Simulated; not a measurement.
## Si3N4 (P6_3/m): Ca_Si, q = +1

Aim: the structure, spin and electronic states of Ca_Si in Si3N4 (P6_3/m) with charge +1. The model is a cell of 126 host atoms with 1 Si taken out and 1 Ca put in.

Method: plane-wave PAW DFT, PBEsol; relaxation and single points of a defect supercell at fixed charge in a uniform background.

## 1. Starting point

The cell holds 126 atoms: 53 Si, 72 N and 1 Ca. Cell: a = 13.206 Å, b = 13.206 Å, c = 8.731 Å, α = 90.0°, β = 90.0°, γ = 120.0°. It derives from Si3N4 (space group P6_3/m). Nearest the centre at fractional (0.353, 0.473, 0.583): Ca44 at 0.00 Å, N62 at 1.73 Å, N113 at 1.74 Å, N71 at 1.74 Å, N67 at 1.74 Å, Si86 at 2.91 Å, Si2 at 2.91 Å, Si56 at 3.00 Å. The cell carries charge +1.

Known beforehand: the electronic dielectric constant, (4.29, 4.29, 4.37), and the static one, (8.29, 8.29, 8.25), from a response run on this crystal (DFPT, PBEsol) at that run's own cell.

The cell's shortest repeat is 8.7 Å.

The total moment is held at 3 μB.

## 2. Relaxing the atoms, PBEsol

Each atom starts 0.05 Å or so off its site in a random direction: a symmetric start keeps its symmetry, and would miss off-centre moves and Jahn–Teller distortions. Forces are taken at one point at (¼, ¼, ¼). The cell holds 1 electron fewer than the neutral one, with a uniform background that keeps it neutral on the whole. The moment is locked at 3 μB to get this spin state; other moments, where tried, are runs of their own.

qp1_M3.relax/input.yaml reads:

```yaml
crystal:
  lattice:
    - [11.43668588, 6.60297367, 0.0]
    - [-11.43668588, 6.60297367, 0.0]
    - [0.0, 0.0, 2.91025578]
  atoms:
    - { symbol: Si, position: [0.01950046, 0.80655545, 0.75] }
    - { symbol: Si, position: [0.3528338, 0.47322211, 0.75] }
    - { symbol: Si, position: [0.68616713, 0.13988878, 0.75] }
    - { symbol: Si, position: [0.21294502, 0.01950046, 0.25] }
    - { symbol: Si, position: [0.54627835, 0.68616713, 0.25] }
    - { symbol: Si, position: [0.87961168, 0.3528338, 0.25] }
    - { symbol: Si, position: [0.13988878, 0.45372165, 0.25] }
    - { symbol: Si, position: [0.47322211, 0.12038832, 0.25] }
    - { symbol: Si, position: [0.80655545, 0.78705498, 0.25] }
    - { symbol: Si, position: [0.19344455, 0.21294502, 0.75] }
    - { symbol: Si, position: [0.52677789, 0.87961168, 0.75] }
    - { symbol: Si, position: [0.86011122, 0.54627835, 0.75] }
    - { symbol: Si, position: [0.12038832, 0.6471662, 0.75] }
    - { symbol: Si, position: [0.45372165, 0.31383287, 0.75] }
    - { symbol: Si, position: [0.78705498, 0.98049954, 0.75] }
    - { symbol: Si, position: [0.31383287, 0.86011122, 0.25] }
    - { symbol: Si, position: [0.6471662, 0.52677789, 0.25] }
    - { symbol: Si, position: [0.98049954, 0.19344455, 0.25] }
    - { symbol: "N", position: [0.0, 0.66666667, 0.75] }
    - { symbol: "N", position: [0.33333333, 0.33333333, 0.75] }
    - { symbol: "N", position: [0.66666667, 0.0, 0.75] }
    - { symbol: "N", position: [0.0, 0.33333333, 0.25] }
    - { symbol: "N", position: [0.33333333, 0.0, 0.25] }
    - { symbol: "N", position: [0.66666667, 0.66666667, 0.25] }
    - { symbol: "N", position: [0.21345843, 0.45653274, 0.75] }
    - { symbol: "N", position: [0.54679176, 0.12319941, 0.75] }
    - { symbol: "N", position: [0.8801251, 0.78986608, 0.75] }
    - { symbol: "N", position: [0.09025902, 0.8801251, 0.25] }
    - { symbol: "N", position: [0.42359235, 0.54679176, 0.25] }
    - { symbol: "N", position: [0.75692569, 0.21345843, 0.25] }
    - { symbol: "N", position: [0.12319941, 0.57640765, 0.25] }
    - { symbol: "N", position: [0.45653274, 0.24307431, 0.25] }
    - { symbol: "N", position: [0.78986608, 0.90974098, 0.25] }
    - { symbol: "N", position: [0.21013392, 0.09025902, 0.75] }
    - { symbol: "N", position: [0.54346726, 0.75692569, 0.75] }
    - { symbol: "N", position: [0.87680059, 0.42359235, 0.75] }
    - { symbol: "N", position: [0.1198749, 0.21013392, 0.25] }
    - { symbol: "N", position: [0.45320824, 0.87680059, 0.25] }
    - { symbol: "N", position: [0.78654157, 0.54346726, 0.25] }
    - { symbol: "N", position: [0.24307431, 0.78654157, 0.75] }
    - { symbol: "N", position: [0.57640765, 0.45320824, 0.75] }
    - { symbol: "N", position: [0.90974098, 0.1198749, 0.75] }
  supercell: [1, 1, 3]
  defects: [{ substitution: { at: 43, symbol: Ca } }]
total_charge: 1
basis:
  ecutwfc: 420
  xc_grid: 2
hamiltonian:
  xc: pbesol
  pseudopotentials: { kind: paw, paw: { folder: soft_1 }, xc_functional: pbe }
kpoints:
  mp_grid: { grid: [1, 1, 1], shift: [0.25, 0.25, 0.25] }
magnetization:
  spin_polarized: true
  initial_magnetization: 3
  spin_locking: { lock_magnetization: hard }
scf:
  occupations: { method: fixed }
  max_iter: 60
output:
  forces: true
  charged_corrections: { epsilon: [4.29, 4.29, 4.37], static_epsilon: [8.29, 8.29, 8.25] }
relax:
  f_tol: 0.02
  max_steps: 80
  random_displacement: { amplitude: 0.05, seed: 4467 }
checkpoint:
  write: "../qp1_M3.relax.run"
  compress: false
  write_wavefunctions: true
  write_every: 100000
```

Command:

```
dft run input.yaml --threads 4 --pin off --max-ram 15073MiB --backend cpu --events-out ev --progress --plain --runs-dir out
```

Numbers of over 12 decimals in the logs are rounded to 6 here.

Log:

```text
[... repeated set-up lines and file paths are left out, and long positions are rounded to six places ...]
Engine: dft, x86_64-unknown-linux-gnu
Pseudopotentials: kind: paw
Pseudopotential: Si, paw, valence charge 4, recommended cutoff 420 eV (normal), soft_1/Si.paw
Pseudopotential: N, paw, valence charge 5, recommended cutoff 420 eV (normal), soft_1/N.paw
Pseudopotential: Ca, paw, valence charge 10, recommended cutoff 420 eV (normal), soft_1/Ca.paw
Functional definition: PBEsol
  exchange = pbesol_x
  correlation = pbesol_c
Crystal: 126 atoms, lattice volume = 1318.628 Å³
Basis set: ecut = 420 eV, 25805 PW (Γ), exchange–correlation on 180×180×120 points (8 copies of the dense FFT grid, shifted against one another)
Bands: 418, of which v1, the nominal top of the filled ones, is band 291 counted from 1 (290 counted from 0)
Symmetry: 1 space group operations
k-points: 1
Non-local potential: Si, projectors of the file, l = 0: 2, l = 1: 2, l = 2: 1
Non-local potential: N, projectors of the file, l = 0: 2, l = 1: 2, l = 2: 1
Non-local potential: Ca, projectors of the file, l = 0: 3, l = 1: 2, l = 2: 2
PAW form: soft (Blöchl's): semilocal exchange-correlation on the pseudo side does not see the compensation charge
PAW frozen core: Si, regenerated for the run's functional, and the local potential with it (the file was generated under x = pbe(κ = 0.804, μ = 0.219515), c = pbe(β = 0.066725))
PAW frozen core: N, regenerated for the run's functional, and the local potential with it (the file was generated under x = pbe(κ = 0.804, μ = 0.219515), c = pbe(β = 0.066725))
PAW frozen core: Ca, regenerated for the run's functional, and the local potential with it (the file was generated under x = pbe(κ = 0.804, μ = 0.219515), c = pbe(β = 0.066725))
PAW one-centre angular grid: Si, 110 points (default); XC on 64 Gauss nodes
PAW one-centre angular grid: N, 110 points (default); XC on 64 Gauss nodes
PAW one-centre angular grid: Ca, 110 points (default); XC on 64 Gauss nodes
Initial density: superposition of atomic densities (chi_scale 0.1, normalization cell, long waves kept (reshape's long-wave potential 0.39 eV rms))
Starting moments: Σ|m| = 3 μB on 126 of 126 sites
Initial wavefunctions: pseudopotential atomic-orbital guess
Functional: x = pbesol(κ = 0.804, μ = 0.123457), c = pbesol(β = 0.046)
SCF iter   1: F=—  HF=-62240.971869 eV  |F-HF|=—  |Δ(HF+E_count)|=         —  Δρ=7.59e-2 (↑7.59e-2 ↓7.44e-2)  dr2=3.70e2  dr2_m=2.10e-1  M=3.000 μB ∫|m|=3.019 μB  β_m=0.30  ethr=3.10e-3  ⟨swp⟩=7.0  Hψ=3914  notcnv=0  defer=246
preconditioner: auto → Resta (q_TF=auto, 2.380 Å⁻¹)  ε∞=3.6  [insulator: Δε(μ)=0.081 eV  Ē_g=15.178 eV  n_scr=282 (ndim 8)  ℏωp=24.5 eV  f_vac=0.010  ε∞_Penn≈3.6]
spin=Collinear: Resta preconditioning applied to the charge; magnetization (m = ρ↑ − ρ↓) channel mixes plain (no charge-response kernel on spin).
SCF iter   2: F=—  HF=-62154.634573 eV  |F-HF|=—  |Δ(HF+E_count)|=    8.63e1  Δρ=3.99e-2 (↑3.99e-2 ↓3.91e-2)  dr2=1.06e2  dr2_m=6.87e-2  M=3.000 μB ∫|m|=3.028 μB  β_m=0.45  ethr=3.10e-3  ⟨swp⟩=4.5  Hψ=1468  notcnv=0  defer=250
SCF iter   3: F=—  HF=-62128.984408 eV  |F-HF|=—  |Δ(HF+E_count)|=    2.57e1  Δρ=2.37e-2 (↑1.44e-2 ↓2.37e-2)  dr2=2.03e1  dr2_m=8.64e-1  M=3.000 μB ∫|m|=3.357 μB  β_m=0.54  ethr=3.10e-3  ⟨swp⟩=4.5  Hψ=1470  notcnv=0  defer=250
SCF iter   4: F=—  HF=-62126.768838 eV  |F-HF|=—  |Δ(HF+E_count)|=    2.22e0  Δρ=1.25e-2 (↑9.50e-3 ↓1.25e-2)  dr2=8.54e0  dr2_m=9.60e-2  M=3.000 μB ∫|m|=3.108 μB  β_m=0.53  ethr=3.10e-3  ⟨swp⟩=2.5  Hψ=1441  notcnv=0  defer=249
SCF iter   5: F=—  HF=-62126.138843 eV  |F-HF|=—  |Δ(HF+E_count)|=   6.30e-1  Δρ=5.91e-3 (↑3.54e-3 ↓5.91e-3)  dr2=1.25e0  dr2_m=8.33e-2  M=3.000 μB ∫|m|=3.164 μB  β_m=0.49  ethr=1.47e-3  ⟨swp⟩=2.0  Hψ=1075  notcnv=0  defer=250
SCF iter   6: F=—  HF=-62126.061484 eV  |F-HF|=—  |Δ(HF+E_count)|=   7.74e-2  Δρ=3.51e-3 (↑1.58e-3 ↓3.51e-3)  dr2=3.60e-1  dr2_m=3.68e-2  M=3.000 μB ∫|m|=3.151 μB  β_m=0.52  ethr=2.15e-4  ⟨swp⟩=4.0  Hψ=1105  notcnv=0  defer=251
SCF iter   7: F=—  HF=-62126.063666 eV  |F-HF|=—  |Δ(HF+E_count)|=   2.18e-3  Δρ=2.23e-3 (↑1.06e-3 ↓2.23e-3)  dr2=1.73e-1  dr2_m=1.17e-2  M=3.000 μB ∫|m|=3.144 μB  β_m=0.49  ethr=6.20e-5  ⟨swp⟩=3.5  Hψ=1177  notcnv=0  defer=251
SCF iter   8: F=—  HF=-62126.065030 eV  |F-HF|=—  |Δ(HF+E_count)|=   1.36e-3  Δρ=1.01e-3 (↑6.00e-4 ↓1.01e-3)  dr2=3.42e-2  dr2_m=3.58e-3  M=3.000 μB ∫|m|=3.146 μB  β_m=0.52  ethr=2.98e-5  ⟨swp⟩=2.5  Hψ=830  notcnv=0  defer=251
SCF iter   9: F=—  HF=-62126.070909 eV  |F-HF|=—  |Δ(HF+E_count)|=   5.88e-3  Δρ=5.61e-4 (↑3.21e-4 ↓5.61e-4)  dr2=1.50e-2  dr2_m=9.35e-4  M=3.000 μB ∫|m|=3.147 μB  β_m=0.49  ethr=5.89e-6  ⟨swp⟩=3.0  Hψ=1039  notcnv=0  defer=251
SCF iter  10: F=—  HF=-62126.073951 eV  |F-HF|=—  |Δ(HF+E_count)|=   3.04e-3  Δρ=4.41e-4 (↑1.82e-4 ↓4.41e-4)  dr2=8.35e-3  dr2_m=4.60e-4  M=3.000 μB ∫|m|=3.148 μB  β_m=0.42  ethr=2.58e-6  ⟨swp⟩=2.0  Hψ=1156  notcnv=0  defer=251
SCF iter  11: F=—  HF=-62126.074171 eV  |F-HF|=—  |Δ(HF+E_count)|=   2.20e-4  Δρ=1.29e-4 (↑8.41e-5 ↓1.29e-4)  dr2=7.93e-4  dr2_m=3.65e-5  M=3.000 μB ∫|m|=3.148 μB  β_m=0.54  ethr=1.44e-6  ⟨swp⟩=2.0  Hψ=933  notcnv=0  defer=251
SCF iter  12: F=—  HF=-62126.075037 eV  |F-HF|=—  |Δ(HF+E_count)|=   8.65e-4  Δρ=9.07e-5 (↑4.38e-5 ↓9.07e-5)  dr2=3.05e-4  dr2_m=1.73e-5  M=3.000 μB ∫|m|=3.148 μB  β_m=0.55  ethr=1.37e-7  ⟨swp⟩=2.0  Hψ=1026  notcnv=0  defer=251
SCF iter  13: F=—  HF=-62126.075251 eV  |F-HF|=—  |Δ(HF+E_count)|=   2.14e-4  Δρ=3.90e-5 (↑2.70e-5 ↓3.90e-5)  dr2=8.29e-5  dr2_m=3.04e-6  M=3.000 μB ∫|m|=3.148 μB  β_m=0.56  ethr=5.25e-8  ⟨swp⟩=2.0  Hψ=1096  notcnv=0  defer=251
SCF iter  14: F=—  HF=-62126.075334 eV  |F-HF|=—  |Δ(HF+E_count)|=   8.37e-5  Δρ=2.45e-5 (↑1.26e-5 ↓2.45e-5)  dr2=2.41e-5  dr2_m=1.86e-6  M=3.000 μB ∫|m|=3.148 μB  β_m=0.57  ethr=1.43e-8  ⟨swp⟩=2.0  Hψ=1168  notcnv=0  defer=251
SCF iter  15: F=—  HF=-62126.075342 eV  |F-HF|=—  |Δ(HF+E_count)|=   7.87e-6  Δρ=1.05e-5 (↑8.50e-6 ↓1.05e-5)  dr2=4.63e-6  dr2_m=2.16e-7  M=3.000 μB ∫|m|=3.148 μB  β_m=0.64  ethr=1.72e-9  ⟨swp⟩=3.0  Hψ=1931  notcnv=0
SCF iter  16: F=—  HF=-62126.075345 eV  |F-HF|=—  |Δ(HF+E_count)|=   3.09e-6  Δρ=8.76e-6 (↑4.52e-6 ↓8.76e-6)  dr2=2.82e-6  dr2_m=1.40e-7  M=3.000 μB ∫|m|=3.148 μB  β_m=0.54  ethr=7.97e-10  ⟨swp⟩=3.0  Hψ=1861  notcnv=0
SCF iter  17: F=-62126.075345 eV  HF=-62126.075346 eV  |F-HF|=2.78e-7  |Δ(HF+E_count)|=   3.04e-7  Δρ=3.43e-6 (↑1.84e-6 ↓3.43e-6)  dr2=4.32e-7  dr2_m=2.14e-8  M=3.000 μB ∫|m|=3.148 μB  ethr=4.86e-10  ⟨swp⟩=3.0  Hψ=1816  notcnv=0
SCF 1 converged in 17 iterations: F = -62126.075345 eV  dr2 = 4.32e-7
[...]
relax step   9: F+E_penalty+E_count = -62137.90171874 eV  Δ(F+E_penalty+E_count) = -2.662e-3 eV  max|allowed force component| = 2.251e-2 eV/Å  Δτ_max = 0.0157 Å  (11 SCF iters, dr2 threshold 1.20e-6 eV, accepted)
SCF iter   1: F=—  HF=-62137.902748 eV  |F-HF|=—  |Δ(HF+E_count)|=         —  Δρ=2.09e-4 (↑1.17e-4 ↓2.09e-4)  dr2=1.46e-3  dr2_m=1.17e-4  M=3.000 μB ∫|m|=3.191 μB  β_m=0.30  ethr=3.75e-6  ⟨swp⟩=4.5  Hψ=1454  notcnv=0  defer=251
SCF iter   2: F=—  HF=-62137.902683 eV  |F-HF|=—  |Δ(HF+E_count)|=   6.46e-5  Δρ=2.32e-4 (↑8.95e-5 ↓2.32e-4)  dr2=1.99e-3  dr2_m=1.35e-4  M=3.000 μB ∫|m|=3.191 μB  β_m=0.30  ethr=2.50e-7  ⟨swp⟩=2.0  Hψ=1068  notcnv=0  defer=251
SCF iter   3: F=—  HF=-62137.902608 eV  |F-HF|=—  |Δ(HF+E_count)|=   7.54e-5  Δρ=1.50e-4 (↑7.18e-5 ↓1.50e-4)  dr2=8.76e-4  dr2_m=6.21e-5  M=3.000 μB ∫|m|=3.191 μB  β_m=0.29  ethr=2.50e-7  ⟨swp⟩=2.0  Hψ=807  notcnv=0  defer=245
SCF iter   4: F=—  HF=-62137.902565 eV  |F-HF|=—  |Δ(HF+E_count)|=   4.27e-5  Δρ=7.67e-5 (↑4.17e-5 ↓7.67e-5)  dr2=1.78e-4  dr2_m=1.69e-5  M=3.000 μB ∫|m|=3.191 μB  β_m=0.29  ethr=1.51e-7  ⟨swp⟩=1.0  Hψ=591  notcnv=0  defer=245
SCF iter   5: F=—  HF=-62137.902545 eV  |F-HF|=—  |Δ(HF+E_count)|=   1.98e-5  Δρ=2.65e-5 (↑1.50e-5 ↓2.65e-5)  dr2=1.46e-5  dr2_m=2.39e-6  M=3.000 μB ∫|m|=3.191 μB  β_m=0.29  ethr=3.07e-8  ⟨swp⟩=2.0  Hψ=872  notcnv=0  defer=245
SCF iter   6: F=—  HF=-62137.902059 eV  |F-HF|=—  |Δ(HF+E_count)|=   4.87e-4  Δρ=1.29e-5 (↑8.46e-6 ↓1.29e-5)  dr2=2.59e-6  dr2_m=5.93e-7  M=3.000 μB ∫|m|=3.191 μB  β_m=0.53  ethr=2.52e-9  ⟨swp⟩=2.0  Hψ=1028  notcnv=0  defer=245
SCF iter   7: F=—  HF=-62137.902059 eV  |F-HF|=—  |Δ(HF+E_count)|=   3.98e-7  Δρ=8.95e-6 (↑3.71e-6 ↓8.95e-6)  dr2=2.84e-6  dr2_m=1.78e-7  M=3.000 μB ∫|m|=3.190 μB  β_m=0.44  ethr=4.45e-10  ⟨swp⟩=2.0  Hψ=1170  notcnv=0  defer=245
SCF iter   8: F=—  HF=-62137.902059 eV  |F-HF|=—  |Δ(HF+E_count)|=   1.74e-7  Δρ=2.52e-6 (↑1.33e-6 ↓2.52e-6)  dr2=1.63e-7  dr2_m=2.42e-8  M=3.000 μB ∫|m|=3.190 μB  β_m=0.44  ethr=4.45e-10  ⟨swp⟩=2.0  Hψ=1028  notcnv=0  defer=245
iter 9 did not close the SCF: its close was put off for a magnetic moment that had not settled (scf_convergence_deferred on its scf_iter line)
SCF iter   9: F=-62137.902059 eV  HF=-62137.902059 eV  |F-HF|=8.83e-9  |Δ(HF+E_count)|=   8.28e-9  Δρ=1.03e-6 (↑8.35e-7 ↓1.03e-6)  dr2=2.58e-8  dr2_m=4.18e-9  M=3.000 μB ∫|m|=3.190 μB  β_m=0.64  ethr=1.72e-11  ⟨swp⟩=3.0  Hψ=2004  notcnv=0
SCF iter  10: F=-62137.902059 eV  HF=-62137.902059 eV  |F-HF|=1.26e-8  |Δ(HF+E_count)|=   1.52e-8  Δρ=7.05e-7 (↑3.80e-7 ↓7.05e-7)  dr2=1.98e-8  dr2_m=8.80e-10  M=3.000 μB ∫|m|=3.190 μB  ethr=4.43e-12  ⟨swp⟩=1.0  Hψ=1943  notcnv=0
SCF 10 converged in 10 iterations: F = -62137.902059 eV  dr2 = 1.98e-8
relax step  10: F+E_penalty+E_count = -62137.90205881 eV  Δ(F+E_penalty+E_count) = -3.401e-4 eV  max|allowed force component| = 1.692e-2 eV/Å  Δτ_max = 0.0040 Å  (10 SCF iters, accepted)
NSCF: frozen V_eff on 1 k-points
the band table was solved once a step of the walk had ended and its energy, with any forces and stress, was formed, with the checks that follow a solve (4253 applications of the Hamiltonian). They found nothing against the state; [...]
SCF converged after 10 iterations
Stability checked in part: among states of this total moment the steps that led to this state did not find it unstable. No probe was made; neither looks for a lower state of another moment (fixed_total_moment; see scf.lower_state_search)
Magnetization: 3.0000 μB (292.0000 up, 289.0000 down)
Absolute magnetization: 3.1946 μB (∫|ρ↑−ρ↓|, with the PAW one-centre terms)
Spin contamination: 0.0053 ħ² per cell (⟨S²⟩ above its minimum at these occupations)
Per-site moments (μB) at R_I (Å): [(0.000254943, 0.710705), (0.00031763, 0.682155), (3.3182021081203226e-6, 0.708176), [... 123 left out ...]
Free energy (F): -62137.902059 eV
Harris-Foulkes:  -62137.902059 eV  (|F-HF|=1.26e-8)
Internal energy: -62137.902059 eV  (E = F + TS)
E sigma→0 (E₀):  -62137.902059 eV
Fermi energy:    7.929249 (↑ 7.929249, ↓ 7.907109) eV
--- Per-component energies (eV) ---
  E_band       = 384.083899
  E_kinetic    = 12165.793279
  E_local      = -18937.050595  (includes V_loc(G=0)·N_el)
  E_nonlocal   = 3749.699812
  E_hartree    = 6655.186755
  E_xc         = -7439.823181
  E_vxc        = -8235.247290  (∫ρ·V_xc dr)
  E_paw        = -36141.747476  (= ΣΔE_a)
  E_vpaw       = -1669.550475  (= ΣTr[D̂ρ^β])
  E_aug_tail   = 0.064673  (compensation charges beyond the density's cutoff)
  E_ewald      = -22193.839952
  E_core_change = 3.814626  (= ΣΔE_core)
  E_smearing   = -0.000000  (= −TS)
  E_closure    = 0.000000  (closes the sum)
  E_deformation_potential = 16.416498  (in the stress; not in F)
  Σ components = -62137.902059   (vs F -62137.902059, Δ=0.00e0)
--- Forces (eV/Å), atoms counted from 1 ---
  atom   1  Si     0.00026649     0.00061064    -0.00128546
  atom   2  Si    -0.00067031    -0.00295719    -0.00182654
  [... 41 atoms left out ...]
  atom  44  Ca     0.00094252     0.00295833    -0.00118892
  [... 2 atoms left out ...]
  atom  47  Si     0.00255287     0.00556441     0.00175452
  [... 4 atoms left out ...]
  atom  52  Si    -0.00680616    -0.00158603     0.00477344
  [... 3 atoms left out ...]
  atom  56  Si     0.00071740     0.00736918     0.00727849
  [... 5 atoms left out ...]
  atom  62  N      0.00486348    -0.01232836    -0.00697776
  [... 4 atoms left out ...]
  atom  67  N      0.00354619     0.00294954    -0.00436855
  [... 3 atoms left out ...]
  atom  71  N     -0.00405667     0.00803420     0.00155606
  [... 14 atoms left out ...]
  atom  86  Si     0.00459288    -0.00923748    -0.00223920
  [... 26 atoms left out ...]
  atom 113  N     -0.01264326    -0.00034903     0.01064109
  [... 13 atoms left out ...]
  max |Σ_I F_I| component: 5.08e-5 eV/Å
--- Charged-cell corrections in eV (Makov–Payne, q = +1.000 e, ε = [8.290, 8.290, 8.250]) ---
  F (periodic)     = -62137.902059  (uncorrected; the corrections below are reported, never added to it)
  E_corr1          = +0.218289  (monopole, q²α_M/2ε̄L, of the cell on which ε is isotropic)
  F Makov-Payne    = -62137.683769  (F + E_corr1; no measured alignment; for a localised charge, not one spread in a band: unchecked)
  no potential alignment in this run, which stands beside a crystal: run the host's input off dft write-host-input, and read the two finished runs by dft place-levels (neither reads a slab, a wire or a sheet, whose cell leaves a vacuum)
--- Band table (eV) ---
  k-point 0 ↑: bands = ["-28.9156", "-10.7648", "-10.6249", "-10.4480", [... 410 left out ...] "17.1676", "17.1830", "17.2155", "17.2556"]
  k-point 0 ↓: bands = ["-28.8849", "-10.6572", "-10.5797", "-10.4166", [... 410 left out ...] "17.1842", "17.1990", "17.2349", "17.2720"]
--- Relaxed structure (10 steps of the walk, 10 accepted, 0 SCFs on fresh bases) ---
  F+E_penalty+E_count = -62137.90205881 eV   max|allowed force component| = 1.692e-2 eV/Å
  atoms:
    - { symbol: Si, position: [0.017475, 0.804296, 0.247497] }
    - { symbol: Si, position: [0.352856, 0.478957, 0.245283] }
    [... 41 atoms left out ...]
    - { symbol: Ca, position: [0.361643, 0.455078, 0.577453] }
    [... 2 atoms left out ...]
    - { symbol: Si, position: [0.552804, 0.694342, 0.412133] }
    [... 4 atoms left out ...]
    - { symbol: Si, position: [0.178787, 0.192895, 0.584615] }
    [... 3 atoms left out ...]
    - { symbol: Si, position: [0.463387, 0.304146, 0.585344] }
    [... 5 atoms left out ...]
    - { symbol: N, position: [0.324681, 0.278708, 0.590297] }
    [... 4 atoms left out ...]
    - { symbol: N, position: [0.194409, 0.450758, 0.582729] }
    [... 3 atoms left out ...]
    - { symbol: N, position: [0.435049, 0.564203, 0.386086] }
    [... 14 atoms left out ...]
    - { symbol: Si, position: [0.353422, 0.478308, 0.917070] }
    [... 26 atoms left out ...]
    - { symbol: N, position: [0.436036, 0.559485, 0.773899] }
    [... 13 atoms left out ...]
```

It took 15 min on 4 threads of Intel Xeon Platinum 8259CL at 2.50GHz (Skylake/Cascade Lake), shared host; peak memory 5.7 GiB.

Relaxation path:

| step | energy less that of the first step (eV) | largest force component (eV/Å) |
| --- | --- | --- |
| 1 | 0.0000 | 10.6396 |
| 2 | -7.5881 | 5.9965 |
| 3 | -11.2185 | 1.5210 |
| 4 | -11.7257 | 0.2702 |
| 5 | -11.7621 | 0.3327 |
| 6 | -11.8058 | 0.1465 |
| 7 | -11.8130 | 0.2211 |
| 8 | -11.8237 | 0.0875 |
| 9 | -11.8264 | 0.0225 |
| 10 | -11.8267 | 0.0169 |

The atoms that moved most (Å, from the sites as typed, ahead of the random displacement, the mean shift of all atoms taken out):

| atom | dx | dy | dz | length |
| --- | --- | --- | --- | --- |
| N62 | 0.524 | -0.411 | 0.061 | 0.668 |
| N71 | -0.070 | 0.198 | -0.267 | 0.339 |
| Ca44 | 0.306 | -0.054 | -0.051 | 0.315 |
| N76 | 0.011 | -0.288 | -0.006 | 0.288 |
| N113 | -0.005 | 0.173 | 0.209 | 0.272 |
| Si52 | 0.059 | -0.222 | 0.012 | 0.230 |
| Si56 | 0.219 | 0.007 | 0.018 | 0.220 |
| N67 | -0.154 | -0.157 | -0.005 | 0.220 |

The largest force component ends at 0.0169 eV/Å, within the tolerance of 0.02 eV/Å. The energy fell by 11.83 eV, counted from the randomly displaced start.

Neighbours of Ca44 at the end:

| atom | distance (Å) |
| --- | --- |
| N71 | 2.100 |
| N113 | 2.110 |
| N62 | 2.130 |
| N67 | 2.181 |
| N83 | 2.748 |
| Si56 | 2.909 |
| Si2 | 2.926 |
| Si86 | 2.989 |

[end of part 1 of 2]

[Logs are printed without paths, hosts, clocks, repeated set-up lines and the standing remarks that a program may print on its own settings, such as how far it seeks lower states.]

[Hosts, paths, dates, database ids (printed as entryN), source tags and the programs' standing remarks are cut or masked in the printed files.]

[A defect's name tells the site on which it was built; relaxed atoms can leave that site.]

[For some hosts the program warned that the k-mesh of the response run may be too coarse for force constants and the static dielectric constant; such warnings are not shown here.]
